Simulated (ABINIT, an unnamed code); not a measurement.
# Excitons of RbBr (Pm-3m): kernels and approximations, part 3 of 3

Wanted: excitons and ε₂ of RbBr (Pm-3m).

ABINIT 10.8.3.22 (patched build) and the unnamed code; LDA and many-body steps on it, plane waves. Known limits of the many-body steps: not at the basis limit; no spin-orbit coupling; coarse k mesh; bindings not settled in the k mesh.

So far. Step 13 (Empty states on the mesh, 6×6×6 mesh, 22 bands): On this mesh the gap is 3.810 eV.

## 14. Denser, shifted k mesh (6×6×6)

This step: Bethe-Salpeter equation on LDA with a scissors shift, plane waves, norm-conserving pseudopotentials.

run.abi

```
acell 3*1.0 Angstrom
rprim 
  4.126077300000 0.000000000000 0.000000000000
  0.000000000000 4.126077300000 0.000000000000
  0.000000000000 0.000000000000 4.126077300000
ntypat 2
znucl 37 35
natom 2
typat 1 2
xred 
  0.000000000000 0.000000000000 0.000000000000
  0.500000000000 0.500000000000 0.500000000000
pp_dirpath "pseudos"
pseudos "Rb.upf, Br.upf"
ecut 18
ngkpt 6 6 6
nshiftk 1
shiftk 0.11 0.21 0.31
kptopt 3
chksymbreak 0
istwfk *1
occopt 1
irdwfk 1
optdriver 99
bs_calctype 1
mbpt_sciss 2.420 eV
bs_loband 6
nband 14
bs_exchange_term 1
bs_coulomb_term 21
bs_coupling 0
bs_algorithm 2
bs_freq_mesh 0 12 0.1 eV
zcut 0.15 eV
ecuteps 3
ecutwfn 12
inclvkb 2
mdf_epsinf 2.97
irdden 1
bs_haydock_niter 300
bs_haydock_tol -0.02 0
indata_prefix "in"
outdata_prefix "out"
tmpdata_prefix "tmp"
```

Launch:

```bash
> abinit run.abi > log
```

Numbers of over 12 decimals in the logs are rounded to 6 here.

The program printed:

```text
.Version 10.8.3.22 of ABINIT. v10.8.2 released Aug 2026.

 Symmetries : space group Pm -3 m (#221); Bravais cP (primitive cubic)
[... echo of the input left out ...]
== DATASET  1 ==================================================================
-   mpi_nproc: 1, omp_nthreads: -1 (-1 if OMP is not activated)

--- !DatasetInfo
iteration_state: {dtset: 1, }
dimensions: {natom: 2, nkpt: 216, mband: 14, nsppol: 1, nspinor: 1, nspden: 1, mpw: 954, }
cutoff_energies: {ecut:  12.0, pawecutdg:  -1.0, }
[...]
0.1000   2.6279   0.0011   2.2120   0.0004   2.4228   0.0007
   0.2000   2.6290   0.0021   2.2124   0.0008   2.4235   0.0014
[...]
0.8000   2.6504   0.0087   2.2207   0.0033   2.4376   0.0057
   0.9000   2.6566   0.0099   2.2230   0.0037   2.4417   0.0065

== END DATASET(S) ==============================================================
================================================================================

 -outvars: echo values of variables after computation  --------
           etotal      0.0000000000E+00
            nband          14
             nkpt         216
          spgroup         221
 [... the other variables as echoed above ...]

 Calculation completed.
```

Numbers from this step:

- direct gap of the transition levels: 6.381 eV
- transitions in the window: 3888
- Coulomb term of one mesh cell: 0.5556 eV

Mean over the three Cartesian directions of q; broadening 0.15 eV; transition window only. Limits: finite bands, cutoff and mesh; no spin-orbit coupling; exciton not shown settled in the k mesh. Table of ε₂ by photon energy; read off at these points:

| photon energy (eV) | BSE | no electron-hole interaction | Kohn-Sham, no shift |
| --- | --- | --- | --- |
| 0.00 | 0 | 0 | 0 |
| 0.30 | 0.0021 | 0.0012 | 0.0032 |
| 0.60 | 0.00427 | 0.0025 | 0.00647 |
| 1.00 | 0.00727 | 0.0042 | 0.0111 |
| 1.30 | 0.0097 | 0.00553 | 0.0151 |
| 1.60 | 0.0124 | 0.00697 | 0.0195 |
| 1.90 | 0.0153 | 0.0085 | 0.0247 |
| 2.30 | 0.02 | 0.0108 | 0.0335 |
| 2.60 | 0.0241 | 0.0127 | 0.0422 |
| 2.90 | 0.0291 | 0.0148 | 0.0544 |
| 3.20 | 0.0353 | 0.0173 | 0.0733 |
| 3.50 | 0.0432 | 0.0201 | 0.110 |
| 3.90 | 0.0577 | 0.0247 | 0.365 |
| 4.20 | 0.0739 | 0.0289 | 0.503 |
| 4.50 | 0.0986 | 0.0342 | 0.701 |
| 4.80 | 0.141 | 0.0410 | 0.983 |
| 5.10 | 0.228 | 0.0500 | 1.09 |
| 5.50 | 0.733 | 0.0690 | 1.56 |
| 5.80 | 2.58 | 0.0958 | 2.41 |
| 6.10 | 2.11 | 0.166 | 3.62 |
| 6.40 | 2.20 | 0.459 | 5.29 |
| 6.80 | 2.34 | 0.626 | 5.08 |
| 7.10 | 3.71 | 0.820 | 4.29 |
| 7.20 | 4.47 | 0.962 | 3.68 |
| 7.40 | 3.72 | 1.10 | 3.24 |
| 7.70 | 4.22 | 1.20 | 3.07 |
| 7.90 | 5.26 | 1.53 | 2.93 |
| 8.00 | 4.02 | 1.73 | 2.82 |
| 8.40 | 2.33 | 2.93 | 2.83 |
| 8.70 | 2.25 | 4.61 | 3.34 |
| 9.00 | 1.97 | 5.33 | 4.65 |
| 9.30 | 2.67 | 5.09 | 3.90 |
| 9.50 | 3.05 | 4.40 | 2.89 |
| 9.60 | 2.96 | 3.80 | 2.55 |
| 10.00 | 1.99 | 3.20 | 1.51 |
| 10.30 | 2.58 | 2.96 | 1.18 |
| 10.60 | 4.59 | 2.85 | 0.709 |
| 10.90 | 3.41 | 2.87 | 0.393 |
| 11.30 | 1.84 | 4.35 | 0.207 |
| 11.60 | 1.30 | 4.42 | 0.117 |
| 11.90 | 0.967 | 2.97 | 0.0799 |

## 15. Window without empty bands

Edit run.abi of step 14 so:

```diff
@@ -15,6 +15,6 @@
 ecut 18
-ngkpt 6 6 6
+ngkpt 4 4 4
 nshiftk 1
-shiftk 0.11 0.21 0.31
-kptopt 3
+shiftk 0 0 0
+kptopt 1
 chksymbreak 0
@@ -27,16 +27,13 @@
 bs_loband 6
-nband 14
+nband 8
 bs_exchange_term 1
-bs_coulomb_term 21
+bs_coulomb_term 11
 bs_coupling 0
-bs_algorithm 2
-bs_freq_mesh 0 12 0.1 eV
+bs_algorithm 1
+bs_freq_mesh 0 9 0.05 eV
 zcut 0.15 eV
-ecuteps 3
+ecuteps 3.6
 ecutwfn 12
 inclvkb 2
-mdf_epsinf 2.97
-irdden 1
-bs_haydock_niter 300
-bs_haydock_tol -0.02 0
+irdscr 1
 indata_prefix "in"
```

Launch:

```bash
> abinit run.abi > log
```

The program printed:

```text
.Version 10.8.3.22 of ABINIT. v10.8.2 released Aug 2026.

 Symmetries : space group Pm -3 m (#221); Bravais cP (primitive cubic)
================================================================================
 Values of the parameters that define the memory need of the present run
     intxc =       0    ionmov =       0      iscf =       7    lmnmax =       6
     lnmax =       6     mgfft =      27  mpssoang =       3    mqgrid =    3001
     natom =       2  nloc_mem =       1    nspden =       1   nspinor =       1
    nsppol =       1      nsym =      48    n1xccc =    2501    ntypat =       2
    occopt =       1   xclevel =       1
-    mband =           8        mffmem =           1         mkmem =          10
       mpw =         968          nfft =       19683          nkpt =          10
================================================================================
  Rough estimation (10% accuracy) of disk space for files :
================================================================================

--------------------------------------------------------------------------------
------------- Echo of variables that govern the present computation ------------
--------------------------------------------------------------------------------
 -outvars: echo values of preprocessed input variables --------
            acell      1.8897261259E+00  1.8897261259E+00  1.8897261259E+00 Bohr

     bs_algorithm           1
     bs_freq_mesh      0.00000000E+00  3.30743900E-01  1.83746611E-03 Hartree
        bs_loband           6
      chksymbreak           0
             ecut      1.20000000E+01 Hartree
          ecuteps      3.60000000E+00 Hartree
          ecutwfn      1.20000000E+01 Hartree
-          fftalg         112
           irdscr           1
[...]
--- Pseudopotential description ------------------------------------------------
- Rb Generated using ONCVPSP code by D. R. Hamann
- 37.00000   9.00000  180309                  znucl, zion, pspdat
12 -1012 2 -1 2226                            pspcod,pspxc,lmax,lloc,mmax
     nproj     2     2     2
  pspatm : epsatm=   34.43095479
         --- l  ekb(1:nproj) -->
[...]
pspatm: atomic psp has been read  and splines computed

- Br Generated using ONCVPSP code by D. R. Hamann
- 35.00000   7.00000  180309                  znucl, zion, pspdat
12 -1012 2 -1 1084                            pspcod,pspxc,lmax,lloc,mmax
     nproj     2     2     2
  pspatm : epsatm=   10.24179696
         --- l  ekb(1:nproj) -->
[...]
1    5.485988    0.898697
             2    2.423121    0.400160
 pspatm: atomic psp has been read  and splines computed

   7.14764028E+02                                ecore*ucvol(ha*bohr**3)
--------------------------------------------------------------------------------

 ==== K-mesh for the wavefunctions ====
 Number of points in the irreducible wedge :    10
 Reduced coordinates and weights :

     1)     0.00000000E+00  0.00000000E+00  0.00000000E+00       0.01563
     2)     2.50000000E-01  0.00000000E+00  0.00000000E+00       0.09375
     3)     5.00000000E-01  0.00000000E+00  0.00000000E+00       0.04688
[...]
Together with 48 symmetry operations and time-reversal symmetry
 yields    64 points in the full Brillouin Zone.

 ==== Q-mesh for the screening function ====
 Number of points in the irreducible wedge :    10
 Reduced coordinates and weights :

[...]
9)     5.00000000E-01  5.00000000E-01  2.50000000E-01       0.09375
    10)     5.00000000E-01  5.00000000E-01  5.00000000E-01       0.01563

 Together with 48 symmetry operations and time-reversal symmetry
 yields    64 points in the full Brillouin Zone.

--- !ERROR
message: |
    BSp%nbnds cannot be smaller than homo
    while BSp%nbnds = 8 and Dtset%nelect =    16.00

--- from the log ---
BSp%nbnds cannot be smaller than homo
    while BSp%nbnds = 8 and Dtset%nelect =    16.00
```

The run stopped with an error.

The program's words: BSp%nbnds cannot be smaller than homo while BSp%nbnds = 8 and Dtset%nelect =    16.00

The fault put into this input: window without empty bands.

## 16. The runs together

| run | mesh | transitions | broadening (eV) | direct gap (eV) | lowest state (eV) | binding (eV) | mesh cell's term (eV) | tallest peak (eV) | height |
| --- | --- | --- | --- | --- | --- | --- | --- | --- | --- |
| excitons | 4×4×4 | 1152 | 0.15 | 6.252 | 5.346 | 0.906 | 0.869 | 6.50 | 7.02 |
| triplet (no exchange term) | 4×4×4 | 576 | 0.15 | 6.252 | 5.315 | 0.936 | 0.869 | - | - |
| beyond Tamm-Dancoff | 4×4×4 | 576 | 0.15 | 6.252 | 5.350 | 0.902 | 0.869 | 6.50 | 6.55 |
| RPA with local fields (no direct term) | 4×4×4 | 1152 | 0.15 | 6.252 | - | - | - | 9.00 | 4.23 |
| model screening | 4×4×4 | 1152 | 0.15 | 6.252 | - | - | 0.833 | 6.60 | 6.16 |
| shifted k mesh (4×4×4) | 4×4×4 | 1152 | 0.15 | 6.532 | - | - | 0.833 | 7.80 | 5.12 |
| denser, shifted k mesh (6×6×6) | 6×6×6 | 3888 | 0.15 | 6.381 | - | - | 0.556 | 7.90 | 5.26 |

## 17. Summary of results

| Item | Value |
| --- | --- |
| excitons | lowest state 5.346 eV (not settled in the k mesh) |
| triplet (no exchange term) | lowest state 5.315 eV (not settled in the k mesh) |
| beyond Tamm-Dancoff | lowest state 5.350 eV (not settled in the k mesh) |
| RPA with local fields (no direct term) | tallest peak 9.0 eV |
| model screening | tallest peak 6.6 eV |
| shifted k mesh (4×4×4) | tallest peak 7.8 eV |
| denser, shifted k mesh (6×6×6) | tallest peak 7.9 eV |

In words: On the 4×4×4 mesh the lowest exciton lies at 5.346 eV, 0.906 eV below the direct gap; one cell of the mesh carries a screened Coulomb term of 0.87 eV, so this binding is not shown settled. Triplet (no exchange term), against «excitons (4×4×4)»: the lowest state moves by −0.030 eV (keys changed: nband, bs_exchange_term and bs_freq_mesh). Triplets are dark. Beyond Tamm-Dancoff, against «excitons (4×4×4)»: the lowest state stays within 0.01 eV (keys changed: nband, bs_coupling and bs_freq_mesh). RPA with local fields (no direct term), against «excitons (4×4×4)»: the tallest peak goes from 6.50 eV to 9.00 eV (keys changed: bs_coulomb_term, bs_algorithm, bs_haydock_niter and bs_haydock_tol). Model screening, against «excitons (4×4×4)»: the tallest peak goes from 6.50 eV to 6.60 eV (keys changed: bs_coulomb_term, bs_algorithm, irdscr, mdf_epsinf, irdden, bs_haydock_niter and bs_haydock_tol). Shifted k mesh (4×4×4), against «model screening (4×4×4)»: the tallest peak goes from 6.60 eV to 7.80 eV (keys changed: shiftk, kptopt, bs_freq_mesh and ecuteps). Denser, shifted k mesh (6×6×6), against «shifted k mesh (4×4×4)»: the tallest peak goes from 7.80 eV to 7.90 eV (keys changed: ngkpt and bs_freq_mesh). For «beyond Tamm-Dancoff» the program prints the energy to 0.01 eV alone, so further digits and smaller shifts mean nothing. A rigid shift treats all transitions alike. In the G0W0 table the openings from the upper filled bands to the empty bands at the same k run from +2.44 to +2.88 eV (median +2.64), where the shift is +2.42 eV, so peaks stand off by such differences. Lines within a few meV of each other can be one level split by numerical noise, or distinct levels. Screening is static and electronic alone, and only transitions inside the band window count. The 4×4×4 mesh is coarse for this cell, which bears on the long-range parts of exchange and screening. The many-body steps are scalar-relativistic: spin-orbit coupling is not in them.

[Paths, hosts, dates, memory and timing lines, banners, echoed tables and standing remarks are left out of the program output.]

[Logs are printed without paths, hosts, clocks, repeated set-up lines and the standing remarks that a program may print on its own settings, such as how far it seeks lower states.]

[Runs of the session that timed out or met a known fault of the program may be left out.]

[Hosts, paths, dates, database ids (printed as entryN), source tags and the programs' standing remarks are cut or masked in the printed files.]

[G0W0 gaps are taken among the corrected bands and points alone; a level outside them can change the order at an edge.]

[Where the unnamed code stands beside ABINIT at settings called matched, ABINIT's density can come from a denser mesh and the files from another edition; pairs whose starting gaps differed by over 0.03 eV were left out, so agreement reads better than it is.]
